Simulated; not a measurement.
**Strain and the band edges of In2O3**

Aim: how do the band edges of In2O3 move and split under small strains? The cell was relaxed beforehand at this level; its volume lies 1.1 % over that of the starting entry.

Method: DFT PBEsol, scalar-relativistic, plane waves, PAW; PAW set soft_1.

**What experiment says.**

For In2O3, rhombohedral (corundum-type), from the matched diffraction card and hexagonal indexing (hydrothermally grown microspheres, annealed at 400 C), “Fabrication and performance enhancement of an In2O3/BiVO4 heterojunction for N-butanol gas sensing applications” (2024, pmc:11650617) gives, by UV-visible absorption, Tauc-type extrapolation: band gap (optical gap from linear extrapolation of the absorption edge) 3.08 eV [Tauc-type extrapolation of powder absorption edge; transition type (direct or indirect) …].

## (1) Starting point

The structure is trigonal, space group R-3c (No. 167). The conventional cell has a = 5.513 Å, b = 5.513 Å, c = 14.534 Å, α = 90.00°, β = 90.00°, γ = 120.00°. Nearest to In lie 6 O at 2.13 to 2.26 Å. Nearest to O lie 4 In at 2.13 to 2.26 Å. Farther neighbours and most contacts between anions are not listed.

## (2) Tight relaxation

The runs that follow take small differences, which need a base closer to rest than an ordinary relaxation gives.

File input.yaml:

```yaml
crystal:
  lattice:
    - [2.7562778127, 1.5913377371, 4.84458496]
    - [-2.7562778127, 1.5913377371, 4.84458496]
    - [0.0, -3.1826754742, 4.84458496]
  atoms:
    - { symbol: In, position: [0.3574495763, 0.3574495763, 0.3574495763] }
    - { symbol: In, position: [0.1425504237, 0.1425504237, 0.1425504237] }
    - { symbol: In, position: [0.6425504237, 0.6425504237, 0.6425504237] }
    - { symbol: In, position: [0.8574495763, 0.8574495763, 0.8574495763] }
    - { symbol: O, position: [0.5458095022, 0.9541904978, 0.25] }
    - { symbol: O, position: [0.25, 0.5458095022, 0.9541904978] }
    - { symbol: O, position: [0.9541904978, 0.25, 0.5458095022] }
    - { symbol: O, position: [0.4541904978, 0.0458095022, 0.75] }
    - { symbol: O, position: [0.75, 0.4541904978, 0.0458095022] }
    - { symbol: O, position: [0.0458095022, 0.75, 0.4541904978] }
kpoints:
  mp_grid: { grid: [6, 6, 6] }
hamiltonian:
  xc: pbesol
  pseudopotentials: { kind: paw, paw: { folder: soft_1 }, xc_functional: pbe }
scf:
  occupations: { method: fixed }
output:
  forces: true
  stress: true
  eigenvalues: true
basis:
  ecutwfc: 600.0
relax:
  adjacent_minimum: "off"
  f_tol: 0.001
  max_steps: 60
  cell: { stress_tol: 0.01 }
```

The run is started by

```bash
dft run input.yaml --threads 4 --pin off --max-ram 16384MiB --backend cpu --events-out ev --progress --plain --runs-dir out
```

Numbers of over 12 decimals in the logs are rounded to 6 here.

Log:

```text
Engine: dft, aarch64-unknown-linux-gnu
Pseudopotentials: kind: paw
Pseudopotential: In, paw, valence charge 13, recommended cutoff 420 eV (normal), soft_1/In.paw
Pseudopotential: O, paw, valence charge 6, recommended cutoff 420 eV (normal), soft_1/O.paw
Functional definition: PBEsol
  exchange = pbesol_x
  correlation = pbesol_c
Crystal: 10 atoms, lattice volume = 127.495 Å³
[...]
- { symbol: In, position: [0.642570, 0.642570, 0.642570] }
    - { symbol: In, position: [0.857430, 0.857430, 0.857430] }
    - { symbol: O, position: [0.545844, 0.954156, 0.25] }
    - { symbol: O, position: [0.25, 0.545844, 0.954156] }
    - { symbol: O, position: [0.954156, 0.25, 0.545844] }
    - { symbol: O, position: [0.454156, 0.045844, 0.75] }
    - { symbol: O, position: [0.75, 0.454156, 0.045844] }
    - { symbol: O, position: [0.045844, 0.75, 0.454156] }
[key lines of the parts left out:]
SCF converged after 5 iterations
Free energy (F): -25467.883960 eV
Fermi energy:    8.726551 eV
P = ⅓ Tr σ = -0.0013 GPa (-0.013 kbar)
```

Wall time 13 s (4 threads of Arm Neoverse V2, shared host); peak memory 0.76 GiB; 52 s of CPU time.

Little changed from the start: no atom moved by 0.005 Å and no cell edge by 0.1 %.

Numbers from this step:

| Item | Value |
| --- | --- |
| free energy | -25467.8840 eV |
| pressure | -0.001269 GPa |
| energy per atom | -2546.7884 eV |
| volume per atom | 12.75 Å³/atom |
| VBM k | 0, 0, 0.3333 |
| CBM k | 0, 0, 0 |
| gap on the ground-state mesh | 1.115 eV |
| direct gap on the ground-state mesh | 1.165 eV |

## (3) Effective masses

Central differences along 13 directions give the curvature at each extremum. Two step lengths are used, which the caption names.

File input.yaml:

```yaml
crystal:
  lattice:
    - [2.7563318563, 1.5913689392, 4.8450970692]
    - [-2.7563318563, 1.5913689392, 4.8450970692]
    - [0.0, -3.1827378785, 4.8450970692]
  atoms:
    - { symbol: In, position: [0.35743027, 0.35743027, 0.35743027] }
    - { symbol: In, position: [0.14256973, 0.14256973, 0.14256973] }
    - { symbol: In, position: [0.64256973, 0.64256973, 0.64256973] }
    - { symbol: In, position: [0.85743027, 0.85743027, 0.85743027] }
    - { symbol: O, position: [0.5458444965, 0.9541555035, 0.25] }
    - { symbol: O, position: [0.25, 0.5458444965, 0.9541555035] }
    - { symbol: O, position: [0.9541555035, 0.25, 0.5458444965] }
    - { symbol: O, position: [0.4541555035, 0.0458444965, 0.75] }
    - { symbol: O, position: [0.75, 0.4541555035, 0.0458444965] }
    - { symbol: O, position: [0.0458444965, 0.75, 0.4541555035] }
kpoints:
  mp_grid: { grid: [6, 6, 6] }
hamiltonian:
  xc: pbesol
  pseudopotentials: { kind: paw, paw: { folder: soft_1 }, xc_functional: pbe }
scf:
  occupations: { method: gaussian, width: 0.01 }
  n_extra_bands: 16
output:
  eigenvalues: true
  eigenstates:
    kpoints:
      - [0.0, 0.0, 0.0]
      - [0.003509471, -0.003509471, 0.0]
      - [0.002026194, 0.002026194, -0.004052388]
      - [0.006168969, 0.006168969, 0.006168969]
      - [0.003914306, -0.001048835, -0.002865471]
      - [0.001048835, -0.003914306, 0.002865471]
      - [0.00684369, 0.001880549, 0.00436212]
      - [-0.001880549, -0.00684369, -0.00436212]
      [... 151 more points cut here ...]
basis:
  ecutwfc: 600.0
checkpoint:
  read: start.run
  write: ck
  compress: false
  write_wavefunctions: false
  write_every: 100000
```

Log:

```text
Warning: checkpoint.read: basis.xc_grid differs: saved 2, current 1 (points along each axis for each point of the dense box; where the key is left out runs that use forces, runs that use the stress, dielectric runs by a finite field, finite-displacement phonons, runs of phonons.displacement_patterns under a GGA or a meta-GGA, phonons by method: dfpt, dielectric runs by the response, runs on support functions, runs on [...]
[...]
--- Band table (eV; the first three rows and the last of 32) ---
  k-point 0: bands = [... 40 lower, 8.4638, 8.4638, 8.6765, 8.6765, 9.8416, 14.0907, 14.8386, 15.8391, ... 12 higher]
  k-point 1: bands = [... 40 lower, 8.4526, 8.5189, 8.5271, 8.6698, 10.7456, 14.4037, 14.6992, 15.5594, ... 12 higher]
  k-point 2: bands = [... 40 lower, 8.1152, 8.1937, 8.5893, 8.7265, 12.1708, 14.4677, 14.5947, 14.8615, ... 12 higher]
  k-point 31: bands = [... 40 lower, 8.5321, 8.5321, 8.5321, 8.5321, 12.9945, 12.9945, 15.7513, 15.7513, ... 12 higher]
[key lines of the parts left out:]
SCF converged after 2 iterations
Free energy (F): -25467.883985 eV
Fermi energy:    9.284174 eV
```

The job ended after 20 s (4 threads; peak memory 1.2 GiB; 78 s of CPU time).

This step gave:

```yaml
gap: 1.111 eV
least_direct_gap_at_the_extrema: 1.165 eV
```

Principal masses from central differences at 0.008 and 0.03 1/Å; none where several bands meet, where no mass tensor could be fitted or where the gap at the point is too small for a parabola. Band extrema:

```tsv
band	point	k1	k2	k3	valleys in the zone	degeneracy	E - E_VBM (eV)	direct gap there (eV)	m1 (m_e)	m2 (m_e)	m3 (m_e)	DOS mass of one valley (m_e)	conductivity mass (m_e)	non-parabolicity (1/eV)
conduction	Γ	0	0	0	1	1	1.111	1.165	0.15	0.152	0.152	0.151	0.151	-
valence	(0.03,0.03,0.32)	0.0259	0.0259	0.3181	6	1	0	3.158	1.58	3.66	28.4	5.48	3.18	-
valence	Γ-S_0 0.53	1.00e-4	0.1967	-0.1963	6	1	-6.00e-4	3.343	0.694	2.54	22.5	3.41	1.6	-
```

The refined gap is 1.111 eV, 4 meV under the value on the ground-state mesh, which misses an extremum.

## (4) Strained cell: uniform, +0.5 %

Uniform scaling of the cell gives the volume potentials and the stiffness against it.

The cell differs from the one that the last finished run ended in (a 5.797 → 5.826 Å, b 5.797 → 5.826 Å, c 5.797 → 5.826 Å).

File input.yaml:

```yaml
crystal:
  lattice:
    - [2.7701135156, 1.5993257839, 4.8693225546]
    - [-2.7701135156, 1.5993257839, 4.8693225546]
    - [0.0, -3.1986515678, 4.8693225546]
  atoms:
    - { symbol: In, position: [0.35743027, 0.35743027, 0.35743027] }
    - { symbol: In, position: [0.14256973, 0.14256973, 0.14256973] }
    - { symbol: In, position: [0.64256973, 0.64256973, 0.64256973] }
    - { symbol: In, position: [0.85743027, 0.85743027, 0.85743027] }
    - { symbol: O, position: [0.5458444965, 0.9541555035, 0.25] }
    - { symbol: O, position: [0.25, 0.5458444965, 0.9541555035] }
    - { symbol: O, position: [0.9541555035, 0.25, 0.5458444965] }
    - { symbol: O, position: [0.4541555035, 0.0458444965, 0.75] }
    - { symbol: O, position: [0.75, 0.4541555035, 0.0458444965] }
    - { symbol: O, position: [0.0458444965, 0.75, 0.4541555035] }
kpoints:
  mp_grid: { grid: [6, 6, 6] }
hamiltonian:
  xc: pbesol
  pseudopotentials: { kind: paw, paw: { folder: soft_1 }, xc_functional: pbe }
scf:
  occupations: { method: gaussian, width: 0.01 }
  n_extra_bands: 10
output:
  forces: true
  stress: true
  eigenvalues: true
  eigenstates:
    kpoints:
      - [0.0, 0.0, 0.0]
      - [-0.025890691, -0.025890691, -0.318139286]
      - [-0.025890691, -0.318139286, -0.025890691]
      - [-0.318139286, -0.025890691, -0.025890691]
  write_potential: true
  volumetric_format: npy
basis:
  ecutwfc: 600.0
relax:
  adjacent_minimum: "off"
  f_tol: 0.002
  max_steps: 30
```

Log:

```text
[...]
- { symbol: In, position: [0.642780, 0.642780, 0.642780] }
    - { symbol: In, position: [0.857220, 0.857220, 0.857220] }
    - { symbol: O, position: [0.546007, 0.953993, 0.250000] }
    - { symbol: O, position: [0.250000, 0.546007, 0.953993] }
    - { symbol: O, position: [0.953993, 0.250000, 0.546007] }
    - { symbol: O, position: [0.453993, 0.046007, 0.75] }
    - { symbol: O, position: [0.75, 0.453993, 0.046007] }
    - { symbol: O, position: [0.046007, 0.75, 0.453993] }
[key lines of the parts left out:]
SCF converged after 4 iterations
Free energy (F): -25467.869025 eV
Fermi energy:    9.009412 eV
P = ⅓ Tr σ = -2.4529 GPa (-24.529 kbar)
```

Run time: 18 s. Hardware: 4 threads; peak memory 0.76 GiB.

No atom moved by 0.005 Å in the relaxation.

From the run's Fermi level; bands 1 to 44 are filled. Levels at the listed points:

```tsv
k1	k2	k3	band 42 (eV)	band 43 (eV)	band 44 (eV)	band 45 (eV)	band 46 (eV)	band 47 (eV)
0	0	0	-0.7643	-0.5727	-0.5727	0.5087	4.79	5.47
-0.0259	-0.0259	-0.3181	-0.9231	-0.6788	-0.5048	2.561	5.196	5.293
-0.0259	-0.3181	-0.0259	-0.9231	-0.6788	-0.5048	2.561	5.196	5.293
-0.3181	-0.0259	-0.0259	-0.9231	-0.6788	-0.5048	2.561	5.196	5.293
```

The pressure is -2.45 GPa.

## (5) Strained cell: uniform, -0.5 %

The opposite sign, so that central differences cancel the even orders.

The cell differs from the one that the last finished run ended in (a 5.826 → 5.768 Å, b 5.826 → 5.768 Å, c 5.826 → 5.768 Å).

Edit input.yaml of step 4 so:

```diff
@@ -2,5 +2,5 @@
   lattice:
-    - [2.7701135156, 1.5993257839, 4.8693225546]
-    - [-2.7701135156, 1.5993257839, 4.8693225546]
-    - [0.0, -3.1986515678, 4.8693225546]
+    - [2.742550197, 1.5834120945, 4.8208715839]
+    - [-2.742550197, 1.5834120945, 4.8208715839]
+    - [0.0, -3.1668241891, 4.8208715839]
   atoms:
```

Log:

```text
[...]
Crystal: 10 atoms, lattice volume = 125.610 Å³
Basis set: ecut = 600 eV, 4177 PW (Γ), exchange–correlation on 96×96×96 points (8 copies of the dense FFT grid, shifted against one another)
Bands: 54, of which v1, the nominal top of the filled ones, is band 44 counted from 1 (43 counted from 0)
Symmetry: 12 space group operations
[...]
- { symbol: In, position: [0.642350, 0.642350, 0.642350] }
    - { symbol: In, position: [0.857650, 0.857650, 0.857650] }
    - { symbol: O, position: [0.545622, 0.954378, 0.250000] }
    - { symbol: O, position: [0.250000, 0.545622, 0.954378] }
    - { symbol: O, position: [0.954378, 0.250000, 0.545622] }
    - { symbol: O, position: [0.454378, 0.045622, 0.75] }
    - { symbol: O, position: [0.75, 0.454378, 0.045622] }
    - { symbol: O, position: [0.045622, 0.750000, 0.454378] }
[key lines of the parts left out:]
SCF converged after 4 iterations
Free energy (F): -25467.868508 eV
Fermi energy:    9.564604 eV
P = ⅓ Tr σ = 2.6400 GPa (26.400 kbar)
```

Run time: 18 s. Hardware: 4 threads; peak memory 0.75 GiB.

No atom moved by 0.005 Å in the relaxation.

From the run's Fermi level; bands 1 to 44 are filled. Levels at the listed points:

```tsv
k1	k2	k3	band 42 (eV)	band 43 (eV)	band 44 (eV)	band 45 (eV)	band 46 (eV)	band 47 (eV)
0	0	0	-0.8773	-0.6422	-0.6422	0.6067	4.82	5.64
-0.0259	-0.0259	-0.3181	-1.027	-0.7863	-0.6031	2.648	5.35	5.406
-0.0259	-0.3181	-0.0259	-1.027	-0.7863	-0.6031	2.648	5.35	5.406
-0.3181	-0.0259	-0.0259	-1.027	-0.7863	-0.6031	2.648	5.35	5.406
```

The pressure is 2.64 GPa.

## (6) Strained cell: along x, +0.5 %

A stretch along x gives the potentials and stresses for that axis.

The cell differs from the one that the last finished run ended in (a 5.768 → 5.804 Å, b 5.768 → 5.804 Å, c 5.768 → 5.797 Å, γ 56.8 → 57.0°).

Edit input.yaml of step 5 so:

```diff
@@ -2,5 +2,5 @@
   lattice:
-    - [2.742550197, 1.5834120945, 4.8208715839]
-    - [-2.742550197, 1.5834120945, 4.8208715839]
-    - [0.0, -3.1668241891, 4.8208715839]
+    - [2.7701135156, 1.5913689392, 4.8450970692]
+    - [-2.7701135156, 1.5913689392, 4.8450970692]
+    - [0.0, -3.1827378785, 4.8450970692]
   atoms:
```

Log:

```text
[...]
Crystal: 10 atoms, lattice volume = 128.151 Å³
Basis set: ecut = 600 eV, 4249 PW (Γ), exchange–correlation on 96×96×96 points (8 copies of the dense FFT grid, shifted against one another)
Bands: 54, of which v1, the nominal top of the filled ones, is band 44 counted from 1 (43 counted from 0)
Symmetry: 4 space group operations
[...]
- { symbol: In, position: [0.642935, 0.642507, 0.642133] }
    - { symbol: In, position: [0.857493, 0.857065, 0.857867] }
    - { symbol: O, position: [0.545561, 0.954439, 0.25] }
    - { symbol: O, position: [0.249851, 0.546028, 0.953985] }
    - { symbol: O, position: [0.953972, 0.250149, 0.546015] }
    - { symbol: O, position: [0.454439, 0.045561, 0.750000] }
    - { symbol: O, position: [0.750149, 0.453972, 0.046015] }
    - { symbol: O, position: [0.046028, 0.749851, 0.453985] }
[key lines of the parts left out:]
SCF converged after 5 iterations
Free energy (F): -25467.881165 eV
Fermi energy:    9.192042 eV
P = ⅓ Tr σ = -0.8975 GPa (-8.975 kbar)
```

Run time: 38 s. Hardware: 4 threads; peak memory 0.96 GiB; 2.5 min of CPU time.

Hardly anything moved in the relaxation; the energy changed by under 0.2 meV an atom.

From the run's Fermi level; bands 1 to 44 are filled. Levels at the listed points:

```tsv
k1	k2	k3	band 42 (eV)	band 43 (eV)	band 44 (eV)	band 45 (eV)	band 46 (eV)	band 47 (eV)
0	0	0	-0.7964	-0.606	-0.5925	0.5384	4.794	5.527
-0.0259	-0.0259	-0.3181	-0.9503	-0.7148	-0.5361	2.59	5.254	5.333
-0.0259	-0.3181	-0.0259	-0.9543	-0.711	-0.5345	2.586	5.245	5.326
-0.3181	-0.0259	-0.0259	-0.9543	-0.711	-0.5345	2.586	5.245	5.326
```

## (7) Strained cell: along x, -0.5 %

The same strain reversed: the difference of the two runs gives the linear term.

The cell differs from the one that the last finished run ended in (a 5.804 → 5.790 Å, b 5.804 → 5.790 Å, γ 57.0 → 56.5°).

Edit input.yaml of step 6 so:

```diff
@@ -2,4 +2,4 @@
   lattice:
-    - [2.7701135156, 1.5913689392, 4.8450970692]
-    - [-2.7701135156, 1.5913689392, 4.8450970692]
+    - [2.742550197, 1.5913689392, 4.8450970692]
+    - [-2.742550197, 1.5913689392, 4.8450970692]
     - [0.0, -3.1827378785, 4.8450970692]
```

Log:

```text
[...]
Crystal: 10 atoms, lattice volume = 126.876 Å³
Basis set: ecut = 600 eV, 4197 PW (Γ), exchange–correlation on 96×96×96 points (8 copies of the dense FFT grid, shifted against one another)
Bands: 54, of which v1, the nominal top of the filled ones, is band 44 counted from 1 (43 counted from 0)
Symmetry: 4 space group operations
[...]
- { symbol: In, position: [0.642201, 0.642633, 0.643007] }
    - { symbol: In, position: [0.857367, 0.857799, 0.856993] }
    - { symbol: O, position: [0.546173, 0.953827, 0.25] }
    - { symbol: O, position: [0.250166, 0.545611, 0.954390] }
    - { symbol: O, position: [0.954389, 0.249834, 0.545610] }
    - { symbol: O, position: [0.453827, 0.046173, 0.750000] }
    - { symbol: O, position: [0.749834, 0.454389, 0.045610] }
    - { symbol: O, position: [0.045611, 0.750166, 0.454390] }
[key lines of the parts left out:]
SCF converged after 5 iterations
Free energy (F): -25467.881151 eV
Fermi energy:    9.377524 eV
P = ⅓ Tr σ = 0.9208 GPa (9.208 kbar)
```

Run time: 39 s. Hardware: 4 threads; peak memory 0.96 GiB; 2.5 min of CPU time.

No atom moved by 0.005 Å in the relaxation.

From the run's Fermi level; bands 1 to 44 are filled. Levels at the listed points:

```tsv
k1	k2	k3	band 42 (eV)	band 43 (eV)	band 44 (eV)	band 45 (eV)	band 46 (eV)	band 47 (eV)
0	0	0	-0.8381	-0.623	-0.6094	0.5761	4.817	5.581
-0.0259	-0.0259	-0.3181	-0.9992	-0.7497	-0.5713	2.619	5.29	5.367
-0.0259	-0.3181	-0.0259	-0.9956	-0.7538	-0.5731	2.623	5.3	5.374
-0.3181	-0.0259	-0.0259	-0.9956	-0.7538	-0.5731	2.623	5.3	5.374
```

## (8) Strained cell: along z, +0.5 %

A stretch along z gives the potentials and stresses for that axis.

The cell differs from the one that the last finished run ended in (a 5.790 → 5.817 Å, b 5.790 → 5.817 Å, c 5.797 → 5.817 Å).

Edit input.yaml of step 7 so:

```diff
@@ -2,5 +2,5 @@
   lattice:
-    - [2.742550197, 1.5913689392, 4.8450970692]
-    - [-2.742550197, 1.5913689392, 4.8450970692]
-    - [0.0, -3.1827378785, 4.8450970692]
+    - [2.7563318563, 1.5913689392, 4.8693225546]
+    - [-2.7563318563, 1.5913689392, 4.8693225546]
+    - [0.0, -3.1827378785, 4.8693225546]
   atoms:
```

Log:

```text
[...]
Crystal: 10 atoms, lattice volume = 128.151 Å³
Basis set: ecut = 600 eV, 4231 PW (Γ), exchange–correlation on 96×96×96 points (8 copies of the dense FFT grid, shifted against one another)
Bands: 54, of which v1, the nominal top of the filled ones, is band 44 counted from 1 (43 counted from 0)
Symmetry: 12 space group operations
[...]
- { symbol: In, position: [0.642867, 0.642867, 0.642867] }
    - { symbol: In, position: [0.857133, 0.857133, 0.857133] }
    - { symbol: O, position: [0.545953, 0.954047, 0.250000] }
    - { symbol: O, position: [0.250000, 0.545953, 0.954047] }
    - { symbol: O, position: [0.954047, 0.250000, 0.545953] }
    - { symbol: O, position: [0.454047, 0.045953, 0.750000] }
    - { symbol: O, position: [0.75, 0.454047, 0.045953] }
    - { symbol: O, position: [0.045953, 0.750000, 0.454047] }
[key lines of the parts left out:]
SCF converged after 5 iterations
Free energy (F): -25467.881890 eV
Fermi energy:    9.192442 eV
P = ⅓ Tr σ = -0.7207 GPa (-7.207 kbar)
```

The job ended after 20 s (4 threads; peak memory 0.76 GiB).

From the run's Fermi level; bands 1 to 44 are filled. Levels at the listed points:

```tsv
k1	k2	k3	band 42 (eV)	band 43 (eV)	band 44 (eV)	band 45 (eV)	band 46 (eV)	band 47 (eV)
0	0	0	-0.8052	-0.5896	-0.5896	0.5459	4.814	5.524
-0.0259	-0.0259	-0.3181	-0.9665	-0.7184	-0.5419	2.595	5.244	5.337
-0.0259	-0.3181	-0.0259	-0.9665	-0.7184	-0.5419	2.595	5.244	5.337
-0.3181	-0.0259	-0.0259	-0.9665	-0.7184	-0.5419	2.595	5.244	5.337
```

(Part 1 of 2 ends here.)

[Launcher and loader lines and one remark on files are left out of these logs.]

[Logs are printed without paths, hosts, clocks, repeated set-up lines and the standing remarks that a program may print on its own settings, such as how far it seeks lower states.]

[Hosts, paths, dates, database ids (printed as entryN), source tags and the programs' standing remarks are cut or masked in the printed files.]
